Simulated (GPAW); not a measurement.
# NaFeAs: which magnetic order is lowest

Wanted: the moments of NaFeAs and the energy of each order that was tried.

Calculated with GPAW 26.7.0; PBE; plane waves with GPAW's PAW setups, scalar-relativistic.

Most raw output is cut from this account.

## 1. Starting point

It takes space group P4/nmm (No. 129, tetragonal). The conventional cell has a = 3.877 Å, b = 3.877 Å, c = 7.322 Å, α = 90.00°, β = 90.00°, γ = 90.00°. Nearest to Na lie 5 As at 2.94 to 3.14 Å and 4 Fe at 3.26 Å. Nearest to Fe lie 4 As at 2.49 Å and 4 Fe at 2.74 Å and 4 Na at 3.26 Å. Nearest to As lie 4 Fe at 2.49 Å and 5 Na at 2.94 to 3.14 Å. Farther neighbours are not listed.

The cell comes from a database of computed structures and need not be the stable phase.

## 2. Order 1, typed as ferro ++

Parallel moments need no larger cell; this start tests for a ferromagnetic state only.

Input file order1.py:

```python
import json
import numpy as np
from ase import Atoms
from ase.parallel import paropen, parprint
from gpaw import GPAW

atoms = Atoms(['Na', 'Na', 'Fe', 'Fe', 'As', 'As'],
    cell=[[3.87676772, 0.0, 0.0],
         [0.0, 3.87676772, 0.0],
         [0.0, 0.0, 7.32216623]],
    scaled_positions=[[0.0, 0.5, 0.3571843],
         [0.5, 0.0, 0.6428157],
         [0.0, 0.0, 0.0],
         [0.5, 0.5, 0.0],
         [0.5, 0.0, 0.21371917],
         [0.0, 0.5, 0.78628083]],
    pbc=True,
    magmoms=[0.0, 0.0, 2.8, 2.8, 0.0, 0.0])
atoms.calc = GPAW(mode={'name': 'pw', 'ecut': 700},
    xc='PBE',
    kpts={'size': (8, 8, 4), 'gamma': True},
    occupations={'name': 'fermi-dirac', 'width': 0.05},
    convergence={'density': 1e-05, 'energy': 1e-05},
    maxiter=200,
    symmetry={'tolerance': 1e-4},
    txt='order1.txt')
e = atoms.get_potential_energy(force_consistent=True)
res = {'free_energy': e, 'energy_sigma0': atoms.get_potential_energy(), 'fermi_energy': atoms.calc.get_fermi_level()}
res['moments'] = atoms.get_magnetic_moments().tolist()
res['total'] = atoms.get_magnetic_moment()
parprint('site moments (muB):', np.round(res['moments'], 3))
parprint(f"total moment: {res['total']:.3f} muB")
parprint(f'free energy: {e:.6f} eV')
atoms.calc.write('order1.gpw')
with paropen('results.json', 'w') as f:
    json.dump(res, f)
```

Launch:

```
OMP_NUM_THREADS=1 mpirun -n 4 gpaw python order1.py > order1.log
```

Run time: 46 s. Hardware: 4 MPI ranks of AMD EPYC 9R45, shared host; peak memory 1.2 GiB.

Spin moment in the augmentation sphere by atom:

| atom | spin moment in the augmentation sphere (μB) |
| --- | --- |
| Na1 | 0.01 |
| Na2 | 0.01 |
| Fe3 | 2.32 |
| Fe4 | 2.32 |
| As5 | -0.05 |
| As6 | -0.05 |

Numbers from this step:

* magnetization: 4.723 μB
* final state: ferromagnetic

After 17 cycles the largest moment stands at 2.32 μB.

## 3. Start 2: antiferro +-

Another pattern of signs weighs the neighbour shells otherwise.

order2.py is the script of step 2 with these lines changed:

```diff
@@ -17,3 +17,3 @@
     pbc=True,
-    magmoms=[0.0, 0.0, 2.8, 2.8, 0.0, 0.0])
+    magmoms=[0.0, 0.0, 2.8, -2.8, 0.0, 0.0])
 atoms.calc = GPAW(mode={'name': 'pw', 'ecut': 700},
@@ -25,3 +25,3 @@
     symmetry={'tolerance': 1e-4},
-    txt='order1.txt')
+    txt='order2.txt')
 e = atoms.get_potential_energy(force_consistent=True)
@@ -33,3 +33,3 @@
 parprint(f'free energy: {e:.6f} eV')
-atoms.calc.write('order1.gpw')
+atoms.calc.write('order2.gpw')
 with paropen('results.json', 'w') as f:
```

Launch:

```
OMP_NUM_THREADS=1 mpirun -n 4 gpaw python order2.py > order2.log
```

It took 38 s on 4 MPI ranks; peak memory 1.1 GiB; 2.5 min of CPU time.

Spin moment in the augmentation sphere by atom:

| atom | spin moment in the augmentation sphere (μB) |
| --- | --- |
| Na1 | 0.00 |
| Na2 | 0.00 |
| Fe3 | 2.20 |
| Fe4 | -2.20 |
| As5 | 0.00 |
| As6 | 0.00 |

This step gave:

```
magnetization : 0 μB
final state   : antiferromagnetic
```

It lies 36.8 meV a seeded atom under the first start, and its largest moment is 2.20 μB against 2.32 μB.

## 4. Start 3: antiferro q=(1/2,1/2,0) +-+-

The cell is doubled to 12 atoms to hold this order. Its mesh is chosen so that both cells sample the same points.

Input file order3.py:

```python
import json
import numpy as np
from ase import Atoms
from ase.parallel import paropen, parprint
from gpaw import GPAW

atoms = Atoms(['Na', 'Na', 'Na', 'Na', 'Fe', 'Fe', 'Fe', 'Fe', 'As', 'As', 'As', 'As'],
    cell=[[7.75353544, 0.0, 0.0],
         [3.87676772, 3.87676772, 0.0],
         [0.0, 0.0, 7.32216623]],
    scaled_positions=[[0.75, 0.5, 0.3571843],
         [0.25, 0.5, 0.3571843],
         [0.25, 0.0, 0.6428157],
         [0.75, 0.0, 0.6428157],
         [0.0, 0.0, 0.0],
         [0.5, 0.0, 0.0],
         [0.0, 0.5, 0.0],
         [0.5, 0.5, 0.0],
         [0.25, 0.0, 0.21371917],
         [0.75, 0.0, 0.21371917],
         [0.75, 0.5, 0.78628083],
         [0.25, 0.5, 0.78628083]],
    pbc=True,
    magmoms=[0.0, 0.0, 0.0, 0.0, 2.8, -2.8, 2.8, -2.8, 0.0, 0.0, 0.0, 0.0])
atoms.calc = GPAW(mode={'name': 'pw', 'ecut': 700},
    xc='PBE',
    kpts={'size': (4, 8, 4), 'gamma': True},
    occupations={'name': 'fermi-dirac', 'width': 0.05},
    convergence={'density': 1e-05, 'energy': 1e-05},
    maxiter=200,
    symmetry={'tolerance': 1e-4},
    txt='order3.txt')
e = atoms.get_potential_energy(force_consistent=True)
res = {'free_energy': e, 'energy_sigma0': atoms.get_potential_energy(), 'fermi_energy': atoms.calc.get_fermi_level()}
res['moments'] = atoms.get_magnetic_moments().tolist()
res['total'] = atoms.get_magnetic_moment()
parprint('site moments (muB):', np.round(res['moments'], 3))
parprint(f"total moment: {res['total']:.3f} muB")
parprint(f'free energy: {e:.6f} eV')
atoms.calc.write('order3.gpw')
with paropen('results.json', 'w') as f:
    json.dump(res, f)
```

Launch:

```
OMP_NUM_THREADS=1 mpirun -n 4 gpaw python order3.py > order3.log
```

Wall time 3.8 min (4 MPI ranks); peak memory 2.5 GiB.

Spin moment in the augmentation sphere by atom:

| atom | spin moment in the augmentation sphere (μB) |
| --- | --- |
| Na1 | 0.00 |
| Na2 | 0.00 |
| Na3 | 0.00 |
| Na4 | 0.00 |
| Fe5 | 2.32 |
| Fe6 | -2.32 |
| Fe7 | 2.32 |
| Fe8 | -2.32 |
| As9 | 0.00 |
| As10 | 0.00 |
| As11 | 0.00 |
| As12 | 0.00 |

Read from the output:

```yaml
magnetization: 0 μB
final_state: antiferromagnetic
```

It lies 87.4 meV a seeded atom under the first start, and its largest moment is 2.32 μB against 2.32 μB.

## 5. Run 4 (antiferro q=(0,1/2,0) +-+-)

The cell is doubled to 12 atoms to hold this order. Its mesh is chosen so that both cells sample the same points.

Input file order4.py:

```python
import json
import numpy as np
from ase import Atoms
from ase.parallel import paropen, parprint
from gpaw import GPAW

atoms = Atoms(['Na', 'Na', 'Na', 'Na', 'Fe', 'Fe', 'Fe', 'Fe', 'As', 'As', 'As', 'As'],
    cell=[[3.87676772, 0.0, 0.0],
         [0.0, 7.75353544, 0.0],
         [0.0, 0.0, 7.32216623]],
    scaled_positions=[[0.0, 0.25, 0.3571843],
         [0.0, 0.75, 0.3571843],
         [0.5, 0.0, 0.6428157],
         [0.5, 0.5, 0.6428157],
         [0.0, 0.0, 0.0],
         [0.0, 0.5, 0.0],
         [0.5, 0.25, 0.0],
         [0.5, 0.75, 0.0],
         [0.5, 0.0, 0.21371917],
         [0.5, 0.5, 0.21371917],
         [0.0, 0.25, 0.78628083],
         [0.0, 0.75, 0.78628083]],
    pbc=True,
    magmoms=[0.0, 0.0, 0.0, 0.0, 2.8, -2.8, 2.8, -2.8, 0.0, 0.0, 0.0, 0.0])
atoms.calc = GPAW(mode={'name': 'pw', 'ecut': 700},
    xc='PBE',
    kpts={'size': (8, 4, 4), 'gamma': True},
    occupations={'name': 'fermi-dirac', 'width': 0.05},
    convergence={'density': 1e-05, 'energy': 1e-05},
    maxiter=200,
    symmetry={'tolerance': 1e-4},
    txt='order4.txt')
e = atoms.get_potential_energy(force_consistent=True)
res = {'free_energy': e, 'energy_sigma0': atoms.get_potential_energy(), 'fermi_energy': atoms.calc.get_fermi_level()}
res['moments'] = atoms.get_magnetic_moments().tolist()
res['total'] = atoms.get_magnetic_moment()
parprint('site moments (muB):', np.round(res['moments'], 3))
parprint(f"total moment: {res['total']:.3f} muB")
parprint(f'free energy: {e:.6f} eV')
atoms.calc.write('order4.gpw')
with paropen('results.json', 'w') as f:
    json.dump(res, f)
```

Launch:

```
OMP_NUM_THREADS=1 mpirun -n 4 gpaw python order4.py > order4.log
```

Run time: 3 min. Hardware: 4 MPI ranks; peak memory 2.2 GiB.

Read from the output:

- magnetization: 0 μB
- final state: antiferromagnetic
- largest moment: 2.335 μB

It lies 88.6 meV a seeded atom under the first start, and its largest moment is 2.33 μB against 2.32 μB.

## 6. Run 5 (no spin polarisation)

A run without seeds gives the energy of the state without moments.

Input file nospin.py:

```python
import json
import numpy as np
from ase import Atoms
from ase.parallel import paropen, parprint
from gpaw import GPAW

atoms = Atoms(['Na', 'Na', 'Fe', 'Fe', 'As', 'As'],
    cell=[[3.87676772, 0.0, 0.0],
         [0.0, 3.87676772, 0.0],
         [0.0, 0.0, 7.32216623]],
    scaled_positions=[[0.0, 0.5, 0.3571843],
         [0.5, 0.0, 0.6428157],
         [0.0, 0.0, 0.0],
         [0.5, 0.5, 0.0],
         [0.5, 0.0, 0.21371917],
         [0.0, 0.5, 0.78628083]],
    pbc=True)
atoms.calc = GPAW(mode={'name': 'pw', 'ecut': 700},
    xc='PBE',
    kpts={'size': (8, 8, 4), 'gamma': True},
    occupations={'name': 'fermi-dirac', 'width': 0.05},
    convergence={'density': 1e-05, 'energy': 1e-05},
    maxiter=200,
    symmetry={'tolerance': 1e-4},
    txt='nospin.txt')
e = atoms.get_potential_energy(force_consistent=True)
res = {'free_energy': e, 'energy_sigma0': atoms.get_potential_energy(), 'fermi_energy': atoms.calc.get_fermi_level()}
parprint(f'free energy: {e:.6f} eV')
atoms.calc.write('nospin.gpw')
with paropen('results.json', 'w') as f:
    json.dump(res, f)
```

Launch:

```
OMP_NUM_THREADS=1 mpirun -n 4 gpaw python nospin.py > nospin.log
```

It took 17 s on 4 MPI ranks; peak memory 0.96 GiB.

This step gave:

| Property | Result |
| --- | --- |
| final state | non-magnetic (no spin polarisation) |

It lies 232 meV a seeded atom over the first start.

## 7. Ranking

These are free energies at a smearing of 0.05 eV, so its entropy term is in the differences. They are divided by the number of seeded atoms, so that cells of unlike size compare. Wavevectors q in the names are fractions of the reciprocal vectors of the first run's cell.

Orders:

| start | final state | typed order kept | energy over the lowest (meV a seeded atom) | largest site moment (μB) | net moment (μB a primitive cell) | mesh matched | CPU time (s) |
| --- | --- | --- | --- | --- | --- | --- | --- |
| ferro ++ | ferromagnetic | yes | 88.6 | 2.318 | 4.723 | yes | 181 |
| antiferro +- | antiferromagnetic | yes | 51.8 | 2.197 | 0 | yes | 148.9 |
| antiferro q=(1/2,1/2,0) +-+- | antiferromagnetic | yes | 1.163 | 2.322 | 0 | yes | 915.1 |
| antiferro q=(0,1/2,0) +-+- | antiferromagnetic | yes | 0 | 2.335 | 0 | yes | 711.1 |
| no spin polarisation | non-magnetic | - | 321 | 0 | 0 | yes | 68 |

## 8. Summary of results

- lowest state found: antiferromagnetic (typed antiferro q=(0,1/2,0) +-+-)
- largest site moment: 2.33 μB
- next state: antiferromagnetic, 1.16 meV a seeded atom higher
- energy gained by spin polarisation: 321 meV a seeded atom

**Reading.** The lowest state found is antiferromagnetic, reached from the start antiferro q=(0,1/2,0) +-+-, with moments up to 2.33 μB. The two lowest states lie so close that the mesh, the functional or spin–orbit coupling could swap them. This is the lowest of 5 finished starts, no proof of the ground state.

[Logs and program files are shortened in this print: banners, set-up blocks, solver, clock and traceback lines can be left out without a mark of their own.]

[Logs are printed without paths, hosts, clocks, repeated set-up lines and the standing remarks that a program may print on its own settings, such as how far it seeks lower states.]

[Hosts, paths, dates, database ids (printed as entryN), source tags and the programs' standing remarks are cut or masked in the printed files.]

[Where a cell is said to come from a database of computed structures, the database is the Materials Project.]
